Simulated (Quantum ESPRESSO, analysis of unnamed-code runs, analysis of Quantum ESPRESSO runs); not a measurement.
# Reproducing a measured local vibrational mode: As-H pair in CdTe (Quantum ESPRESSO), part 2 of 2

How near does this set-up come to the measured local vibrational mode? Subject: As-H pair in CdTe. Set-up: PBE, GBRV 1.5 PBE, 32-site cell, measured lattice, k: the single point 1/4 1/4 1/4. The model is a cell of 32 host atoms with As put on another atom's site and H put in between. The frequencies come from force constants among the defect atom and its neighbours, with the masses of the isotopes named. The measured lattice removes the functional's error in the volume.

Quantum ESPRESSO 7.5; PBE, GBRV 1.5 PBE, 32-site cell, measured lattice, k: the single point 1/4 1/4 1/4.

So far. Step 2 (Relaxation, charge 0): Neighbours of the added atoms: H33: As28 1.55, Cd7 2.10, Cd16 3.30 Å.

## (3) Atom Cd7 moved by 0.015 A along x

Force constants come from the forces after small displacements. One such run is shown.

This step: Quantum ESPRESSO plane-wave DFT, PBE, GBRV 1.5 PBE potentials; single point of a defect supercell.

pw.in reads:

```
&CONTROL
  calculation = 'scf'
  prefix = 'pwscf'
  outdir = './tmp'
  pseudo_dir = './pseudo'
  tprnfor = .true.
  disk_io = 'low'
/
&SYSTEM
  ibrav = 0
  nat = 33
  ntyp = 4
  ecutwfc = 45
  ecutrho = 360
  nbnd = 148
  occupations = 'smearing'
  smearing = 'fd'
  degauss = 0.00073499
  nosym = .true.
/
&ELECTRONS
  conv_thr = 1d-10
  electron_maxstep = 100
  mixing_beta = 0.5
/
ATOMIC_SPECIES
Cd   112.4140 cd_pbe_v1.uspp.F.UPF
Te   127.6000 te_pbe_v1.uspp.F.UPF
As    74.9216 as_pbe_v1.uspp.F.UPF
H      1.0080 h_pbe_v1.4.uspp.F.UPF
CELL_PARAMETERS angstrom
  -6.4800000000    6.4800000000   -6.4800000000
   6.4800000000    6.4800000000    6.4800000000
   6.4800000000   -6.4800000000   -6.4800000000
ATOMIC_POSITIONS crystal
Cd     0.0000869820   -0.0005581010    0.0001479422
Cd    -0.0000616831    0.2499935108    0.7496595182
[... 4 atom lines left out ...]
Cd     0.2036128472    0.4549474859    0.2049609701
[... 1 atom line left out ...]
Cd     0.5005712299   -0.0108407740    0.5006484888
[... 2 atom lines left out ...]
Cd     0.5008976397    0.7505907484    0.7396503499
[... 3 atom lines left out ...]
Cd     0.7399727395    0.7508507431    0.5008060768
[... 2 atom lines left out ...]
Te    -0.0042789068    0.5035084389    0.2536063327
[... 1 atom line left out ...]
Te     0.2536908463    0.0016105075    0.5003727007
Te     0.2535997070    0.2459948923    0.2535702976
Te     0.2535095137    0.5035646672   -0.0041410354
Te     0.2537063852    0.7502183926    0.7514995244
Te     0.5002452093    0.0015310585    0.2536687641
[... 2 atom lines left out ...]
As     0.5287273607    0.7782695832    0.5285567253
[... 4 atom lines left out ...]
H      0.3911695402    0.6400995129    0.3904559275
K_POINTS crystal
1
0.25 0.25 0.25 1.0
```

On the command line:

```sh
$ OMP_NUM_THREADS=1 pw.x -in pw.in > pw.out
```

Output:

```text
[banner, memory and clock lines left out]
          URL

     G-vector sticks info

     bravais-lattice index     =            0
     lattice parameter (alat)  =      21.2097  a.u.
     unit-cell volume          =    7344.8277 (a.u.)^3
     number of atoms/cell      =           33
     number of atomic types    =            4
     number of electrons       =       288.00
     number of Kohn-Sham states=          148
     kinetic-energy cutoff     =      45.0000  Ry
     charge density cutoff     =     360.0000  Ry
     scf convergence threshold =      1.0E-10
     mixing beta               =       0.5000
     number of iterations used =            8  plain     mixing
     Exchange-correlation=  SLA  PW   PBX  PBC
                           (   1   4   3   4   0   0   0)

     celldm(1)=  21.209699  celldm(2)=   0.000000  celldm(3)=   0.000000
     celldm(4)=   0.000000  celldm(5)=   0.000000  celldm(6)=   0.000000

     crystal axes: (cart. coord. in units of alat)
               a(1) = (  -0.577350   0.577350  -0.577350 )
               a(2) = (   0.577350   0.577350   0.577350 )
               a(3) = (   0.577350  -0.577350  -0.577350 )

     reciprocal axes: (cart. coord. in units 2 pi/alat)
               b(1) = (  0.000000  0.866025 -0.866025 )
               b(2) = (  0.866025  0.866025 -0.000000 )
               b(3) = (  0.866025  0.000000 -0.866025 )

     PseudoPot. # 1 for Cd read from file:
     cd_pbe_v1.uspp.F.UPF
     Pseudo is Ultrasoft + core correction, Zval = 12.0
     Generated by new atomic code, or converted to UPF format
     Using radial grid of  889 points,  6 beta functions with:
                l(1) =   0
                l(2) =   0
                l(3) =   1
                l(4) =   1
                l(5) =   2
                l(6) =   2
     Q(r) pseudized with  6 coefficients,  rinner =    1.000   1.000   1.000
                                                       1.000   1.000

     PseudoPot. # 2 for Te read from file:
     te_pbe_v1.uspp.F.UPF
     Pseudo is Ultrasoft + core correction, Zval =  6.0
     Generated by new atomic code, or converted to UPF format
     Using radial grid of  891 points,  5 beta functions with:
                l(1) =   0
                l(2) =   0
                l(3) =   1
                l(4) =   1
[...]
Q(r) pseudized with  6 coefficients,  rinner =    1.800   1.800   1.800
                                                       1.800   1.800

     PseudoPot. # 3 for As read from file:
     as_pbe_v1.uspp.F.UPF
     Pseudo is Ultrasoft + core correction, Zval =  5.0
     Generated by new atomic code, or converted to UPF format
     Using radial grid of  875 points,  6 beta functions with:
[...]
l(4) =   1
                l(5) =   2
                l(6) =   2
     Q(r) pseudized with  8 coefficients,  rinner =    1.300   1.300   1.300
                                                       1.300   1.300

     PseudoPot. # 4 for H  read from file:
     h_pbe_v1.4.uspp.F.UPF
     Pseudo is Ultrasoft, Zval =  1.0
     Generated by new atomic code, or converted to UPF format
     Using radial grid of  615 points,  2 beta functions with:
                l(1) =   0
                l(2) =   0
     Q(r) pseudized with  8 coefficients,  rinner =    0.700

     atomic species   valence    mass     pseudopotential
     Cd               12.00   112.41400     Cd( 1.00)
     Te                6.00   127.60000     Te( 1.00)
     As                5.00    74.92160     As( 1.00)
     H                 1.00     1.00800     H ( 1.00)

     No symmetry found

   Cartesian axes

     site n.     atom                  positions (alat units)
         1        Cd     tau(   1) = (  -0.0002870  -0.0003574  -0.0004579  )
         2        Cd     tau(   2) = (   0.5771856  -0.2885179  -0.2884467  )
         3        Cd     tau(   3) = (   0.5797241  -0.0023075  -0.0049749  )
         4        Cd     tau(   4) = (   0.5797367   0.2936415   0.2907577  )
         5        Cd     tau(   5) = (   0.2855680  -0.2915516  -0.5746240  )
         6        Cd     tau(   6) = (   0.2933934  -0.0021104  -0.2912206  )
         7        Cd     tau(   7) = (   0.2634424   0.2618857   0.0267739  )
         8        Cd     tau(   8) = (   0.2933947   0.5799112   0.2909210  )
         9        Cd     tau(   9) = (  -0.0062143  -0.0063035  -0.5843134  )
        10        Cd     tau(  10) = (  -0.0022826   0.2934934  -0.2911286  )
        11        Cd     tau(  11) = (  -0.0019860   0.5797362  -0.0049025  )
        12        Cd     tau(  12) = (   0.5711977   0.2955098  -0.2828769  )
        13        Cd     tau(  13) = (  -0.2913001   0.2855347  -0.5747176  )
        14        Cd     tau(  14) = (  -0.2884900   0.5769745  -0.2884633  )
        15        Cd     tau(  15) = (   0.2858453   0.2858120  -0.5742119  )
        16        Cd     tau(  16) = (   0.2954209   0.5715868  -0.2828601  )
        17        Te     tau(  17) = (   0.4331371  -0.4334959  -0.4326373  )
        18        Te     tau(  18) = (   0.4311495  -0.1473129  -0.1427852  )
        19        Te     tau(  19) = (   0.4395908   0.1418106   0.1467515  )
        20        Te     tau(  20) = (   0.4310382   0.4311372   0.4358968  )
[...]
ethr =  9.73E-07,  avg # of iterations =  5.0

     negative rho (up, down):  3.577E-01 0.000E+00

     total energy              =   -2275.39542430 Ry
     estimated scf accuracy    <       0.00050195 Ry

     iteration #  6     ecut=    45.00 Ry     beta= 0.50
     Davidson diagonalization with overlap
     ethr =  1.74E-07,  avg # of iterations =  3.0

     negative rho (up, down):  3.582E-01 0.000E+00

     total energy              =   -2275.39561254 Ry
     estimated scf accuracy    <       0.00001377 Ry

     iteration #  7     ecut=    45.00 Ry     beta= 0.50
     Davidson diagonalization with overlap
     ethr =  4.78E-09,  avg # of iterations =  7.0

     negative rho (up, down):  3.583E-01 0.000E+00

     total energy              =   -2275.39563528 Ry
     estimated scf accuracy    <       0.00001714 Ry

     iteration #  8     ecut=    45.00 Ry     beta= 0.50
     Davidson diagonalization with overlap
     ethr =  4.78E-09,  avg # of iterations =  2.0

     negative rho (up, down):  3.584E-01 0.000E+00

     total energy              =   -2275.39563712 Ry
     estimated scf accuracy    <       0.00000184 Ry

     iteration #  9     ecut=    45.00 Ry     beta= 0.50
     Davidson diagonalization with overlap
     ethr =  6.40E-10,  avg # of iterations =  4.0

     negative rho (up, down):  3.584E-01 0.000E+00

     total energy              =   -2275.39563762 Ry
     estimated scf accuracy    <       0.00000017 Ry

     iteration # 10     ecut=    45.00 Ry     beta= 0.50
     Davidson diagonalization with overlap
     ethr =  5.79E-11,  avg # of iterations =  6.0

     negative rho (up, down):  3.584E-01 0.000E+00

     total energy              =   -2275.39563767 Ry
     estimated scf accuracy    <       0.00000011 Ry

     iteration # 11     ecut=    45.00 Ry     beta= 0.50
     Davidson diagonalization with overlap
     ethr =  3.66E-11,  avg # of iterations =  2.0

     negative rho (up, down):  3.584E-01 0.000E+00

     total energy              =   -2275.39563769 Ry
     estimated scf accuracy    <          7.7E-09 Ry

     iteration # 12     ecut=    45.00 Ry     beta= 0.50
     Davidson diagonalization with overlap
     ethr =  2.69E-12,  avg # of iterations =  7.0

     negative rho (up, down):  3.584E-01 0.000E+00

     total energy              =   -2275.39563770 Ry
     estimated scf accuracy    <          3.1E-09 Ry

     iteration # 13     ecut=    45.00 Ry     beta= 0.50
     Davidson diagonalization with overlap
     ethr =  1.09E-12,  avg # of iterations =  2.0

     negative rho (up, down):  3.584E-01 0.000E+00

     total energy              =   -2275.39563770 Ry
     estimated scf accuracy    <          1.7E-10 Ry

     iteration # 14     ecut=    45.00 Ry     beta= 0.50
     Davidson diagonalization with overlap
     ethr =  1.00E-13,  avg # of iterations =  6.0

     negative rho (up, down):  3.584E-01 0.000E+00

     total energy              =   -2275.39563770 Ry
     estimated scf accuracy    <          1.0E-10 Ry

     iteration # 15     ecut=    45.00 Ry     beta= 0.50
     Davidson diagonalization with overlap
     ethr =  1.00E-13,  avg # of iterations =  2.0

     negative rho (up, down):  3.584E-01 0.000E+00

     End of self-consistent calculation

          k = 0.4330 0.4330-0.4330 ( 37368 PWs)   bands (ev):

    -5.9265  -5.8771  -5.8731  -5.8520  -5.6893  -5.6762  -5.6622  -5.6101
    -5.6043  -5.6038  -5.5866  -5.5856  -5.5848  -5.5769  -5.5524  -5.5517
    -3.3884  -3.2945  -3.2915  -3.2406  -3.2376  -3.1257  -3.1193  -3.1188
    -3.1095  -3.1092  -3.0946  -3.0944  -3.0931  -3.0665  -3.0656  -3.0645
    -3.0640  -3.0572  -3.0563  -3.0560  -3.0498  -3.0482  -3.0478  -3.0373
    -3.0327  -3.0321  -3.0262  -3.0256  -3.0227  -2.9812  -2.9812  -2.9777
    -2.9686  -2.9684  -2.9626  -2.9513  -2.9507  -2.9502  -2.9329  -2.9269
    -2.9264  -2.9261  -2.9232  -2.9221  -2.9216  -2.9162  -2.9155  -2.9131
    -2.9084  -2.9079  -2.9063  -2.9002  -2.8997  -2.8892  -2.8891  -2.8816
    -2.8750  -2.8749  -2.8746  -2.8709  -2.8671  -2.8668  -2.8120  -2.7647
[...]
1.0377   1.0500   1.1353   1.1363   2.0380   2.3411   2.4077   2.4092
     2.5531   2.9409   2.9434   2.9884   3.0301   3.0334   3.0340   3.0368
     3.0445   3.0449   3.1730   3.1756   3.4614   3.6803   3.6833   3.7206
     3.7280   3.7293   3.7344   3.7547   3.7577   3.7641   3.9169   3.9185
     4.4940   4.6547   4.6572   4.6917   4.6925   4.6936   4.8196   4.8205
     6.9030   7.0387   7.1178   7.1186

     the Fermi energy is     5.5630 ev

!    total energy              =   -2275.39563770 Ry
     estimated scf accuracy    <          2.0E-11 Ry
     smearing contrib. (-TS)   =       0.00000000 Ry
     internal energy E=F+TS    =   -2275.39563770 Ry

     The total energy is F=E-TS. E is the sum of the following terms:
     one-electron contribution =    -746.93449349 Ry
     hartree contribution      =     574.45954647 Ry
     xc contribution           =    -879.58197262 Ry
     ewald contribution        =   -1223.33871806 Ry

     convergence has been achieved in  15 iterations

     negative rho (up, down):  3.584E-01 0.000E+00

     Forces acting on atoms (cartesian axes, Ry/au):

     atom    1 type  1   force =    -0.00009063   -0.00006703   -0.00015519
     atom    2 type  1   force =    -0.00010627    0.00019835    0.00011660
     atom    3 type  1   force =     0.00007540   -0.00028907   -0.00022785
     atom    4 type  1   force =     0.00005325    0.00014742    0.00026525
     atom    5 type  1   force =     0.00013211    0.00003409    0.00005374
     atom    6 type  1   force =    -0.00003121   -0.00004476    0.00012378
     atom    7 type  1   force =    -0.00295057    0.00131944   -0.00099803
     atom    8 type  1   force =    -0.00000553   -0.00008220    0.00002882
     atom    9 type  1   force =     0.00015451    0.00022116    0.00011274
     atom   10 type  1   force =    -0.00006137    0.00001354    0.00007233
[...]
atom   29 type  2   force =     0.00002480   -0.00010106    0.00006124
     atom   30 type  2   force =     0.00013571    0.00001993   -0.00000675
     atom   31 type  2   force =     0.00000460    0.00012798   -0.00005637
     atom   32 type  2   force =    -0.00006187    0.00006452   -0.00006105
     atom   33 type  4   force =     0.00029161    0.00029690   -0.00034102

     Total force =     0.004561     Total SCF correction =     0.000014
```

Hardware: 1 thread of Arm Neoverse V1, shared host.

At this level the gap is 2.08 eV on the k-mesh of the self-consistent run, which can miss the band edges.

## (4) Local vibrational modes

Analysis of the runs above: force constants by central differences of Quantum ESPRESSO plane-wave DFT, PBE, GBRV 1.5 PBE potentials forces among the atoms nearest to a defect, the others at rest.

The modes with the largest weight on the probed atoms (the light atom of a pair), for the masses of each isotope. Modes of the displaced atoms (local only where they lie over the host's phonons):

| isotopes | mode (cm⁻¹) | share of the defect atoms |
| --- | --- | --- |
| H | 2048 | 0.989 |
| H | 387.4 | 0.958 |
| H | 386.6 | 0.964 |
| D | 1457 | 0.978 |
| D | 282.3 | 0.836 |
| D | 280.2 | 0.872 |

## (5) Summary of results

```json
{
  "distance from the defect atom to its nearest neighbour": "1.548 Å",
  "As-H stretch, 1H": "2048 cm⁻¹"
}
```

In words: As-H stretch, 1H: computed 2048 cm⁻¹, measured 2022 cm⁻¹; 26 cm⁻¹ (1 %) above the measurement. The computed value is harmonic, while the measured line is the anharmonic fundamental, which for X–H stretches usually lies a few per cent lower. Only the named neighbours move, so modes near the host's band are approximate.

[Logs are printed without paths, hosts, clocks, repeated set-up lines and the standing remarks that a program may print on its own settings, such as how far it seeks lower states.]

[Hosts, paths, dates, database ids (printed as entryN), source tags and the programs' standing remarks are cut or masked in the printed files.]

[For some hosts the program warned that the k-mesh of the response run may be too coarse for force constants and the static dielectric constant; such warnings are not shown here.]
